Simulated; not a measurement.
# PbS (Galena, Fm-3m): phonons and vibrational spectra

Aim: the vibrations of PbS (Galena, Fm-3m), their spectra, and whether the structure is stable.

Program: an electronic-structure code. Level of theory: DFT LDA, scalar-relativistic, plane waves, PAW. Results are calculated unless marked as measured.

The database entry behind the starting cell differs from later determinations by our own check (about 0.1 % short), so it need not match the best structure at ambient conditions.

## (1) Starting point

Symmetry: Fm-3m, No. 225, cubic system. Conventional cell: a = 5.931 Å, b = 5.931 Å, c = 5.931 Å, α = 90.00°, β = 90.00°, γ = 90.00°. Pb has 6 S at 2.97 Å nearest. Nearest to S lie 6 Pb at 2.97 Å. Farther neighbours and most contacts between anions are not listed.

## (2) Bringing the structure to rest

The cell and atoms are relaxed, since residual forces and stress would shift the frequencies.

input.yaml reads:

```yaml
crystal:
  lattice:
    - [0.0, 2.96575, 2.96575]
    - [2.96575, 0.0, 2.96575]
    - [2.96575, 2.96575, 0.0]
  atoms:
    - { symbol: Pb, position: [0.0, 0.0, 0.0] }
    - { symbol: S, position: [0.5, 0.5, 0.5] }
kpoints:
  mp_grid: { grid: [10, 10, 10] }
hamiltonian:
  xc: lda
scf:
  occupations: { method: gaussian, width: 0.01 }
output:
  forces: true
  stress: true
  eigenvalues: true
  write_density: true
  write_potential: true
  elf: true
  volumetric_format: npy
relax:
  adjacent_minimum: "off"
  f_tol: 0.005
  max_steps: 80
  cell: { stress_tol: 0.05 }
```

Started as:

```console
$ dft run input.yaml --threads 4 --pin off --max-ram 7168MiB --backend cpu --events-out ev --progress --plain --runs-dir out
```

Numbers of over 12 decimals in the logs are rounded to 6 here.

The program printed:

```text
Engine: dft, aarch64-unknown-linux-gnu
Pseudopotentials: kind: paw
Pseudopotential: Pb, paw, valence charge 14, recommended cutoff 420 eV (normal), Pb.paw
Pseudopotential: S, paw, valence charge 6, recommended cutoff 420 eV (normal), S.paw
Functional definition: SPW92
  exchange = slater_x
  correlation = pw_c
Crystal: 2 atoms, lattice volume = 52.172 Å³
Basis set: ecut = 420 eV, 965 PW (Γ)
Bands: 14, of which v1, the nominal top of the filled ones, is band 10 counted from 1 (9 counted from 0)
Symmetry: 48 space group operations
Space group: Fm-3m (ITA 225), of the structure as read, at distance tolerance 3.7e-5 Å
k-points: 47 of 1000
Non-local potential: Pb, projectors of the file, l = 0: 2, l = 1: 2, l = 2: 2, l = 3: 2
Non-local potential: S, projectors of the file, l = 0: 2, l = 1: 2, l = 2: 2
PAW form: soft (Blöchl's): semilocal exchange-correlation on the pseudo side does not see the compensation charge
PAW frozen core: Pb, regenerated for the run's functional, and the local potential with it (the file was generated under x = pbe(κ = 0.804, μ = 0.219515), c = pbe(β = 0.066725))
PAW frozen core: S, regenerated for the run's functional, and the local potential with it (the file was generated under x = pbe(κ = 0.804, μ = 0.219515), c = pbe(β = 0.066725))
PAW one-centre angular grid: Pb, 590 points (default); XC on 64 Gauss nodes
PAW one-centre angular grid: S, 110 points (default); XC on 64 Gauss nodes
Initial density: superposition of atomic densities (neutral atoms: chi_scale 0, normalization atom), corrected by the library's trained network
Initial wavefunctions: pseudopotential atomic-orbital guess
Functional: x = slater, c = lda
SCF iter   1: F=—  HF=-12472.943873 eV  |F-HF|=—  |Δ(HF+E_count)|=         —  Δρ=5.54e-3  dr2=2.19e-2  ethr=1.77e-3  ⟨swp⟩=6.4  Hψ=4006  notcnv=0
preconditioner: auto → none  [insulator: Δε(μ)=0.166 eV  Ē_g=15.284 eV  σ=0.010 eV  W_gap=1.00  n_scr=14 (ndim 8)  ℏωp=23.0 eV  f_vac=0.000  D(μ)=0.00/eV (n_scr^D=0)  ε∞_Penn≈3.3]
SCF iter   2: F=—  HF=-12472.936917 eV  |F-HF|=—  |Δ(HF+E_count)|=   6.96e-3  Δρ=2.48e-3  dr2=4.72e-3  ethr=1.09e-4  ⟨swp⟩=2.1  Hψ=1210  notcnv=0
SCF iter   3: F=—  HF=-12472.935500 eV  |F-HF|=—  |Δ(HF+E_count)|=   1.42e-3  Δρ=2.62e-4  dr2=4.29e-5  ethr=2.36e-5  ⟨swp⟩=2.2  Hψ=922  notcnv=0
SCF iter   4: F=—  HF=-12472.935494 eV  |F-HF|=—  |Δ(HF+E_count)|=   6.94e-6  Δρ=5.08e-5  dr2=1.11e-6  ethr=2.14e-7  ⟨swp⟩=3.0  Hψ=1139  notcnv=0
SCF iter   5: F=—  HF=-12472.935493 eV  |F-HF|=—  |Δ(HF+E_count)|=   3.96e-7  Δρ=1.83e-5  dr2=1.80e-7  ethr=5.55e-9  ⟨swp⟩=2.0  Hψ=1128  notcnv=0
SCF iter   6: F=-12472.935493 eV  HF=-12472.935493 eV  |F-HF|=1.70e-9  |Δ(HF+E_count)|=   6.86e-8  Δρ=3.00e-6  dr2=4.03e-9  ethr=5.00e-10  ⟨swp⟩=9.0  Hψ=4630  notcnv=0
SCF 1 converged in 6 iterations: F = -12472.935493 eV  dr2 = 4.03e-9
  greatest PAW one-centre occupation: 0.982 electrons in one spin orbital (limit 2), on the Pb atom at site 0 (counted from 0), in its partial waves of l = 2
relax step   1: F+E_penalty+E_count = -12472.93549306 eV  Δ(F+E_penalty+E_count) = +0.000e0 eV  max|allowed force component| = 2.564e-30 eV/Å  Δτ_max = 0.0000 Å  P = -2.580 GPa  Ω = 52.172 Å³  (6 SCF iters, dr2 threshold 1.00e-7 eV, accepted)
Crystal: 2 atoms, lattice volume = 48.565 Å³
Basis set: ecut = 420 eV, 941 PW (Γ)
Initial density: handed on by an earlier stage of this run
Initial wavefunctions: those handed on with the density
iter 1 solved again at ethr=8.91e-6 eV; its pass at ethr=3.10e-3 eV (dr2=1.78e-3 eV) is discarded
SCF iter   1: F=—  HF=-12472.946975 eV  |F-HF|=—  |Δ(HF+E_count)|=         —  Δρ=1.67e-3  dr2=1.61e-3  ethr=8.91e-6  ⟨swp⟩=2.4  Hψ=5215  notcnv=0
preconditioner: auto → none  [insulator: Δε(μ)=0.038 eV  Ē_g=15.558 eV  σ=0.010 eV  W_gap=0.99  n_scr=14 (ndim 8)  ℏωp=23.8 eV  f_vac=0.000  D(μ)=0.02/eV (n_scr^D=0)  ε∞_Penn≈3.3]
SCF iter   2: F=—  HF=-12472.946662 eV  |F-HF|=—  |Δ(HF+E_count)|=   3.12e-4  Δρ=7.57e-4  dr2=2.90e-4  ethr=8.07e-6  ⟨swp⟩=1.7  Hψ=712  notcnv=0
SCF iter   3: F=—  HF=-12472.946629 eV  |F-HF|=—  |Δ(HF+E_count)|=   3.29e-5  Δρ=1.17e-4  dr2=4.14e-6  ethr=1.45e-6  ⟨swp⟩=2.6  Hψ=1031  notcnv=0
SCF iter   4: F=—  HF=-12472.946631 eV  |F-HF|=—  |Δ(HF+E_count)|=   1.98e-6  Δρ=2.07e-5  dr2=1.04e-7  ethr=2.07e-8  ⟨swp⟩=2.0  Hψ=1070  notcnv=0
iter 5 did not close the SCF: its close was put off for the readings that it lacked (scf_convergence_deferred on its scf_iter line)
SCF iter   5: F=-12472.946631 eV  HF=-12472.946631 eV  |F-HF|=8.97e-10  |Δ(HF+E_count)|=   4.49e-9  Δρ=6.03e-6  dr2=6.79e-9  ethr=5.22e-10  ⟨swp⟩=2.0  Hψ=1100  notcnv=0
SCF iter   6: F=-12472.946631 eV  HF=-12472.946631 eV  |F-HF|=2.00e-11  |Δ(HF+E_count)|=  1.60e-10  Δρ=3.04e-7  dr2=3.51e-11  ethr=3.39e-11  ⟨swp⟩=5.1  Hψ=3475  notcnv=0
SCF 2 converged in 6 iterations: F = -12472.946631 eV  dr2 = 3.51e-11
relax step   2: F+E_penalty+E_count = -12472.94663144 eV  Δ(F+E_penalty+E_count) = -1.114e-2 eV  max|allowed force component| = 1.735e-29 eV/Å  Δτ_max = 0.0000 Å  P = +1.835 GPa  Ω = 48.565 Å³  energy of the carried Pulay correction = +3.751e-4 eV  (6 SCF iters, dr2 threshold 2.00e-7 eV, accepted)
Crystal: 2 atoms, lattice volume = 50.002 Å³
iter 1 solved again at ethr=2.06e-6 eV; its pass at ethr=3.10e-3 eV (dr2=4.13e-4 eV) is discarded
SCF iter   1: F=—  HF=-12472.954312 eV  |F-HF|=—  |Δ(HF+E_count)|=         —  Δρ=6.59e-4  dr2=2.34e-4  ethr=2.06e-6  ⟨swp⟩=4.0  Hψ=5406  notcnv=0
preconditioner: auto → none  [insulator: Δε(μ)=0.065 eV  Ē_g=15.444 eV  σ=0.010 eV  W_gap=1.00  n_scr=14 (ndim 8)  ℏωp=23.5 eV  f_vac=0.000  D(μ)=0.00/eV (n_scr^D=0)  ε∞_Penn≈3.3]
SCF iter   2: F=—  HF=-12472.954282 eV  |F-HF|=—  |Δ(HF+E_count)|=   2.99e-5  Δρ=3.09e-4  dr2=4.77e-5  ethr=1.17e-6  ⟨swp⟩=1.0  Hψ=658  notcnv=0
SCF iter   3: F=—  HF=-12472.954280 eV  |F-HF|=—  |Δ(HF+E_count)|=   2.16e-6  Δρ=3.64e-5  dr2=3.30e-7  ethr=2.39e-7  ⟨swp⟩=2.0  Hψ=753  notcnv=0
iter 4 did not close the SCF: its close was put off for the readings that it lacked (scf_convergence_deferred on its scf_iter line)
SCF iter   4: F=-12472.954280 eV  HF=-12472.954280 eV  |F-HF|=2.49e-8  |Δ(HF+E_count)|=   1.12e-7  Δρ=6.41e-6  dr2=2.46e-8  ethr=1.65e-9  ⟨swp⟩=2.0  Hψ=1130  notcnv=0
iter 5 did not close the SCF: its close was put off for the readings that it lacked (scf_convergence_deferred on its scf_iter line)
SCF iter   5: F=-12472.954280 eV  HF=-12472.954280 eV  |F-HF|=3.95e-10  |Δ(HF+E_count)|=   1.34e-8  Δρ=2.27e-6  dr2=1.18e-9  ethr=1.23e-10  ⟨swp⟩=2.0  Hψ=1125  notcnv=0
SCF iter   6: F=-12472.954280 eV  HF=-12472.954280 eV  |F-HF|=1.82e-11  |Δ(HF+E_count)|=  1.46e-10  Δρ=2.73e-7  dr2=2.64e-11  ethr=5.88e-12  ⟨swp⟩=4.5  Hψ=3194  notcnv=0
SCF 3 converged in 6 iterations: F = -12472.954280 eV  dr2 = 2.64e-11
relax step   3: F+E_penalty+E_count = -12472.95427993 eV  Δ(F+E_penalty+E_count) = -7.648e-3 eV  max|allowed force component| = 9.532e-31 eV/Å  Δτ_max = 0.0000 Å  P = -0.065 GPa  Ω = 50.002 Å³  energy of the carried Pulay correction = +2.225e-4 eV  (6 SCF iters, dr2 threshold 2.00e-7 eV, accepted)
[...]
relax step   4: F+E_penalty+E_count = -12472.95429532 eV  Δ(F+E_penalty+E_count) = -1.539e-5 eV  max|allowed force component| = 3.090e-30 eV/Å  Δτ_max = 0.0000 Å  P = +0.001 GPa  Ω = 49.951 Å³  energy of the carried Pulay correction = +2.278e-4 eV  (6 SCF iters, accepted)
Initial wavefunctions: pseudopotential atomic-orbital guess (no wavefunctions were taken with the density)
iter 1 solved again at ethr=3.11e-7 eV; its pass at ethr=3.10e-3 eV (dr2=6.22e-5 eV) is discarded
SCF iter   1: F=—  HF=-12472.954080 eV  |F-HF|=—  |Δ(HF+E_count)|=         —  Δρ=5.09e-5  dr2=2.25e-7  ethr=3.11e-7  ⟨swp⟩=3.3  Hψ=5883  notcnv=0
preconditioner: auto → none  [insulator: Δε(μ)=0.064 eV  Ē_g=15.450 eV  σ=0.010 eV  W_gap=1.00  n_scr=14 (ndim 8)  ℏωp=23.5 eV  f_vac=0.000  D(μ)=0.00/eV (n_scr^D=0)  ε∞_Penn≈3.3]
SCF iter   2: F=—  HF=-12472.954080 eV  |F-HF|=—  |Δ(HF+E_count)|=   2.50e-7  Δρ=2.39e-5  dr2=4.23e-8  ethr=1.13e-9  ⟨swp⟩=2.1  Hψ=1088  notcnv=0
SCF iter   3: F=—  HF=-12472.954080 eV  |F-HF|=—  |Δ(HF+E_count)|=   5.46e-9  Δρ=3.25e-6  dr2=8.15e-10  ethr=2.12e-10  ⟨swp⟩=1.3  Hψ=770  notcnv=0
iter 4 did not close the SCF: its close was put off for the readings that it lacked (scf_convergence_deferred on its scf_iter line)
SCF iter   4: F=-12472.954080 eV  HF=-12472.954080 eV  |F-HF|=3.64e-12  |Δ(HF+E_count)|=  2.27e-10  Δρ=2.99e-7  dr2=1.50e-11  ethr=4.08e-12  ⟨swp⟩=2.5  Hψ=1084  notcnv=0
iter 5 did not close the SCF: its close was put off for the readings that it lacked (scf_convergence_deferred on its scf_iter line)
SCF iter   5: F=-12472.954080 eV  HF=-12472.954080 eV  |F-HF|=3.64e-12  |Δ(HF+E_count)|=    0.00e0  Δρ=2.00e-8  dr2=1.00e-13  ethr=1.00e-12  ⟨swp⟩=1.0  Hψ=658  notcnv=0
iter 6 did not close the SCF: its close was put off for the readings that it lacked (scf_convergence_deferred on its scf_iter line)
SCF iter   6: F=-12472.954080 eV  HF=-12472.954080 eV  |F-HF|=0.00e0  |Δ(HF+E_count)|=    0.00e0  Δρ=2.17e-9  dr2=1.68e-15  ethr=1.00e-12  ⟨swp⟩=1.0  Hψ=658  notcnv=0
iter 7 did not close the SCF: its close was put off for the readings that it lacked (scf_convergence_deferred on its scf_iter line)
SCF iter   7: F=-12472.954080 eV  HF=-12472.954080 eV  |F-HF|=1.82e-12  |Δ(HF+E_count)|=  5.46e-12  Δρ=1.42e-9  dr2=1.02e-15  ethr=1.00e-12  ⟨swp⟩=1.0  Hψ=658  notcnv=0
SCF iter   8: F=-12472.954080 eV  HF=-12472.954080 eV  |F-HF|=3.64e-12  |Δ(HF+E_count)|=  7.28e-12  Δρ=3.66e-10  dr2=6.86e-17  ethr=1.00e-12  ⟨swp⟩=2.6  Hψ=1783  notcnv=0
SCF 5 converged in 8 iterations: F = -12472.954080 eV  dr2 = 6.86e-17
relax step   5: F+E_penalty+E_count = -12472.95408019 eV  Δ(F+E_penalty+E_count) = +2.151e-4 eV  max|allowed force component| = 1.282e-30 eV/Å  Δτ_max = 0.0000 Å  P = -0.001 GPa  Ω = 49.951 Å³  stress off target by 1.43e-3 GPa  SCF on the basis re-selected at this cell (its energy is not comparable with the rows above)  (8 SCF iters)
basis re-selected at this cell: Δ(F+E_penalty+E_count) = +2.151e-4 eV, ΔP = -0.002 GPa vs the last step (what re-selecting the basis moved, of the pressure what is left beyond the Pulay correction that the steps carried, after the strain that the cell walked since its last selection, with what the two solves' SCF thresholds leave and, on support functions, any second-order correction that the steps lacked; it is no m [...]
SCF converged after 8 iterations
Free energy (F): -12472.954080 eV
Harris-Foulkes:  -12472.954080 eV  (|F-HF|=3.64e-12)
Internal energy: -12472.954080 eV  (E = F + TS)
E sigma→0 (E₀):  -12472.954080 eV
Fermi energy:    8.902246 eV
--- Per-component energies (eV) ---
  E_band       = -49.709045
  E_kinetic    = 395.391710
  E_local      = -1194.153156  (includes V_loc(G=0)·N_el)
  E_nonlocal   = 383.721031
  E_hartree    = 462.930150
  E_xc         = -316.391206
  E_vxc        = -222.374624  (∫ρ·V_xc dr)
  E_paw        = -10669.072289  (= ΣΔE_a)
  E_vpaw       = -338.154354  (= ΣTr[D̂ρ^β])
  E_aug_tail   = 0.000047  (compensation charges beyond the density's cutoff)
  E_ewald      = -1535.455852
  E_core_change = 0.075484  (= ΣΔE_core)
  E_smearing   = -0.000000  (= −TS)
  E_closure    = -0.000000  (closes the sum)
  Σ components = -12472.954080   (vs F -12472.954080, Δ=0.00e0)
--- Forces (eV/Å), atoms counted from 1 ---
  atom   1  Pb    -0.00000000    -0.00000000    -0.00000000
  atom   2  S      0.00000000    -0.00000000     0.00000000
  max |Σ_I F_I| component: 1.66e-30 eV/Å
--- Stress (GPa, compression-positive) ---
       -0.001435      -0.000000      -0.000000
       -0.000000      -0.001435      -0.000000
       -0.000000      -0.000000      -0.001435
  P = ⅓ Tr σ = -0.0014 GPa (-0.014 kbar)
--- Band table (eV; the first three rows and the last of 47) ---
  k-point 0: bands = [... 6 lower, 2.7884, 6.4656, 6.4656, 6.4656, 14.0323, 14.0323, 14.0323, 15.3543]
  k-point 1: bands = [... 6 lower, 2.4399, 6.4957, 6.4957, 6.7303, 13.0765, 13.4331, 13.4331, 15.3374]
  k-point 2: bands = [... 6 lower, 1.6377, 6.5838, 6.5838, 7.2874, 11.6730, 12.3958, 12.3958, 15.3444]
  k-point 46: bands = [... 6 lower, 0.6568, 3.7601, 4.3274, 7.3676, 11.2995, 13.0930, 13.7097, 16.1564]
--- Relaxed structure (4 steps of the walk, 4 accepted, 1 SCFs on fresh bases) ---
  F+E_penalty+E_count = -12472.95408019 eV   max|allowed force component| = 1.282e-30 eV/Å   (the final SCF, on the basis selected at the relaxed cell)
  cell:  # Å, volume = 49.9511 Å³
    - [0, 2.923065, 2.923065]
    - [2.923065, 0, 2.923065]
    - [2.923065, 2.923065, 0]
  atoms:
    - { symbol: Pb, position: [0, 0, 0] }
    - { symbol: S, position: [0.5, 0.5, 0.5] }
```

Run time: 7.7 s. Hardware: 4 threads of Arm Neoverse N1, shared host; peak memory 0.35 GiB.

Relaxation path:

| step | energy less that of the first step (eV) | largest force component (eV/Å) | pressure (GPa) | volume (Å³) |
| --- | --- | --- | --- | --- |
| 1 | 0.0000 | 0.0000 | -2.58 | 52.17 |
| 2 | -0.0111 | 0.0000 | 1.83 | 48.57 |
| 3 | -0.0188 | 0.0000 | -0.06 | 50.00 |
| 4 | -0.0188 | 0.0000 | 0.00 | 49.95 |
| 5* | -0.0186 | 0.0000 | 0.00 | 49.95 |

Relaxation steps marked * repeat the geometry before them on a plane-wave basis chosen anew for their cell, so energy and pressure can jump there.

The run keeps the 48 symmetry operations that it works with, so distortions that break them were not tested.

| conventional cell, symmetrised | before | after | change |
| --- | --- | --- | --- |
| a (Å) | 5.931 | 5.846 | -1.4 % |
| b (Å) | 5.931 | 5.846 | -1.4 % |
| c (Å) | 5.931 | 5.846 | -1.4 % |
| volume (Å³/atom) | 26.09 | 24.98 | -4.3 % |

Final coordinates:

```xyz
2
Lattice="0.0000 2.9231 2.9231 2.9231 0.0000 2.9231 2.9231 2.9231 0.0000" Properties=species:S:1:pos:R:3 pbc="T T T"
Pb    0.0000    0.0000    0.0000
S     2.9231    2.9231    2.9231
```

Numbers from this step:

```yaml
pressure: -0.001435 GPa
volume_per_atom: 24.98 Å³
gap_on_the_k_mesh: 0.06444 eV
direct_gap_on_mesh: 0.06444 eV
```

Valence density in the ac plane of the conventional cell at fractional y = 0.000, with atoms of Pb and S within 0.2 Å of it. It is the smooth field of the valence electrons, not physical close to the nuclei.

Values in units of 1e0 e/Å³, 16 rows by 16 columns, each cell a mean:
```
7.2 4.0 1.2 0.3 0.2 0.5 1.0 0.9 0.7 1.1 0.7 0.3 0.2 0.7 2.5 6.0
2.9 1.7 0.6 0.2 0.2 0.3 0.7 1.0 1.0 0.9 0.5 0.2 0.2 0.4 1.1 2.5
0.8 0.5 0.2 0.1 0.1 0.2 0.3 0.5 0.6 0.4 0.2 0.1 0.1 0.2 0.4 0.7
0.3 0.2 0.1 0.1 0.1 0.1 0.2 0.2 0.3 0.2 0.1 0.1 0.1 0.1 0.2 0.2
0.3 0.3 0.2 0.1 0.1 0.1 0.2 0.3 0.4 0.3 0.2 0.1 0.1 0.1 0.2 0.3
0.8 0.6 0.3 0.2 0.1 0.2 0.6 1.2 1.4 0.9 0.4 0.2 0.1 0.2 0.5 0.7
1.0 1.0 0.6 0.3 0.2 0.5 1.7 4.0 4.7 2.7 0.9 0.3 0.2 0.4 0.9 1.1
0.3 1.0 0.8 0.3 0.3 0.8 2.9 7.2 8.7 4.7 1.4 0.4 0.3 0.6 1.0 0.7
0.7 1.1 0.7 0.3 0.2 0.7 2.5 6.0 7.2 4.0 1.2 0.3 0.2 0.5 1.0 0.9
1.0 0.9 0.5 0.2 0.2 0.4 1.1 2.5 2.9 1.7 0.6 0.2 0.2 0.3 0.7 1.0
0.6 0.4 0.2 0.1 0.1 0.2 0.4 0.7 0.8 0.5 0.2 0.1 0.1 0.2 0.3 0.5
0.3 0.2 0.1 0.1 0.1 0.1 0.2 0.2 0.3 0.2 0.1 0.1 0.1 0.1 0.2 0.2
0.4 0.3 0.2 0.1 0.1 0.1 0.2 0.3 0.3 0.3 0.2 0.1 0.1 0.1 0.2 0.3
1.4 0.9 0.4 0.2 0.1 0.2 0.5 0.7 0.8 0.6 0.3 0.2 0.1 0.2 0.6 1.2
4.7 2.7 0.9 0.3 0.2 0.4 0.9 1.1 1.0 1.0 0.6 0.3 0.2 0.5 1.7 4.0
8.7 4.7 1.4 0.4 0.3 0.6 1.0 0.7 0.3 1.0 0.8 0.3 0.3 0.8 2.9 7.2
```
Columns run along a (5.8 Å), rows up along c (5.8 Å), edges of the conventional cell, whose origin can differ from the input's. Atoms in or near the plane, at fractional coordinates: Pb at (0.00, 0.00), Pb at (0.50, 0.50), S at (0.50, 0.00), S at (0.00, 0.50).

Electrostatic potential energy in the ac plane of the conventional cell at fractional y = 0.000, with atoms of Pb and S within 0.2 Å of it. With pseudopotentials it is smooth inside the atoms' cores, unlike the true potential.

Ten even steps from '_' (-32 eV) to '@' (12 eV), each cell a mean:
```
::__::%%@@%%::__....**@@%%++__..
____++%%@@@@**::::==%%@@@@##::__
==**%%@@@@@@@@%%##%%@@@@@@@@##++
%%@@@@@@@@@@@@@@@@@@@@@@@@@@@@%%
@@@@@@@@@@@@%%%%##%%@@@@@@@@@@@@
++##@@@@@@%%++::..--##@@@@@@%%**
__::##@@@@**________--%%@@%%==..
::__++@@%%==__::--__..##@@##::..
....**@@%%++__..::__::%%@@%%::__
::==%%@@@@##::______++%%@@@@**::
##%%@@@@@@@@##++==**%%@@@@@@@@%%
@@@@@@@@@@@@@@%%%%@@@@@@@@@@@@@@
##%%@@@@@@@@@@@@@@@@@@@@@@@@%%%%
..--##@@@@@@%%**++##@@@@@@%%++::
____--%%@@%%==..__::##@@@@**____
--__..##@@##::..::__++@@%%==__::
```
Columns run along a (5.8 Å; values clipped at the 3rd and 97th percentile), rows up along c (5.8 Å), edges of the conventional cell, whose origin can differ from the input's. Atoms in or near the plane, at fractional coordinates: Pb at (0.00, 0.00), Pb at (0.50, 0.50), S at (0.50, 0.00), S at (0.00, 0.50).

ELF in the ac plane of the conventional cell at fractional y = 0.000, with atoms of Pb and S within 0.2 Å of it. It is the smooth field of the valence electrons, not physical close to the nuclei.

Ten even steps from '0' (0.02) to '9' (0.83), each cell a mean:
```
0243499538962430
3442379999952343
4431257998631234
3210023443210122
6641012333211356
9984134444322699
7996244213433898
1796343001434993
3896243002434995
9995234334423799
9863123444312579
4321012232100234
3321135666410123
4432269999841344
1343389879962442
0143499317963430
```
Columns run along a (5.8 Å), rows up along c (5.8 Å), edges of the conventional cell, whose origin can differ from the input's. Atoms in or near the plane, at fractional coordinates: Pb at (0.00, 0.00), Pb at (0.50, 0.50), S at (0.50, 0.00), S at (0.00, 0.50).

In this step the volume went from 26.09 to 24.98 Å³/atom.

## (3) Relaxing to small forces for the phonons

Phonons need a cell at rest on their own settings, so the relaxation is repeated with tight tolerances on forces and stress, using the mesh and the filling of the phonon run that follows.

input.yaml reads:

```yaml
crystal:
  lattice:
    - [0.0, 2.9230646698, 2.9230646698]
    - [2.9230646698, 0.0, 2.9230646698]
    - [2.9230646698, 2.9230646698, 0.0]
  atoms:
    - { symbol: Pb, position: [0.0, 0.0, 0.0] }
    - { symbol: S, position: [0.5, 0.5, 0.5] }
kpoints:
  mp_grid: { grid: [12, 12, 12] }
hamiltonian:
  xc: lda
scf:
  occupations: { method: gaussian, width: 0.01 }
output:
  forces: true
  stress: true
  eigenvalues: true
relax:
  adjacent_minimum: "off"
  f_tol: 0.001
  max_steps: 60
  cell: { stress_tol: 0.01 }
```

The program printed:

```text
[...]
Crystal: 2 atoms, lattice volume = 49.951 Å³
Basis set: ecut = 420 eV, 941 PW (Γ)
Bands: 14, of which v1, the nominal top of the filled ones, is band 10 counted from 1 (9 counted from 0)
Symmetry: 48 space group operations
[...]
k-points: 72 of 1728
[...]
k-point 71: bands = [... 6 lower, 0.5922, 4.0333, 4.0333, 7.7394, 10.8570, 13.3989, 13.3989, 16.9500]
--- Relaxed structure (1 steps of the walk, 1 accepted, 1 SCFs on fresh bases) ---
[...]
cell:  # Å, volume = 49.9511 Å³
    - [0.0, 2.9230646698, 2.9230646698]
    - [2.9230646698, 0.0, 2.9230646698]
    - [2.9230646698, 2.9230646698, 0.0]
  atoms:
    - { symbol: Pb, position: [0.0, 0.0, 0.0] }
    - { symbol: S, position: [0.5, 0.5, 0.5] }
[key lines of the parts left out:]
SCF converged after 8 iterations
Free energy (F): -12472.953931 eV
Fermi energy:    8.902335 eV
P = ⅓ Tr σ = -0.0001 GPa (-0.001 kbar)
```

The job ended after 4.9 s (4 threads; peak memory 0.37 GiB; 12 s of CPU time).

Little changed from the start: no atom moved by 0.005 Å and no cell edge by 0.1 %.

This step gave:

```
pressure           : -7.59e-5 GPa
gap on the k-mesh  : 0.06431 eV
direct gap on mesh : 0.06431 eV
```

The forces vanish by symmetry and the pressure is 0.000 GPa, within the tolerances set. The cell now holds 24.98 Å³/atom.

(Continued in part 2 of 3.)

[Logs are printed without paths, hosts, clocks, repeated set-up lines and the standing remarks that a program may print on its own settings, such as how far it seeks lower states.]

[Hosts, paths, dates, database ids (printed as entryN), source tags and the programs' standing remarks are cut or masked in the printed files.]
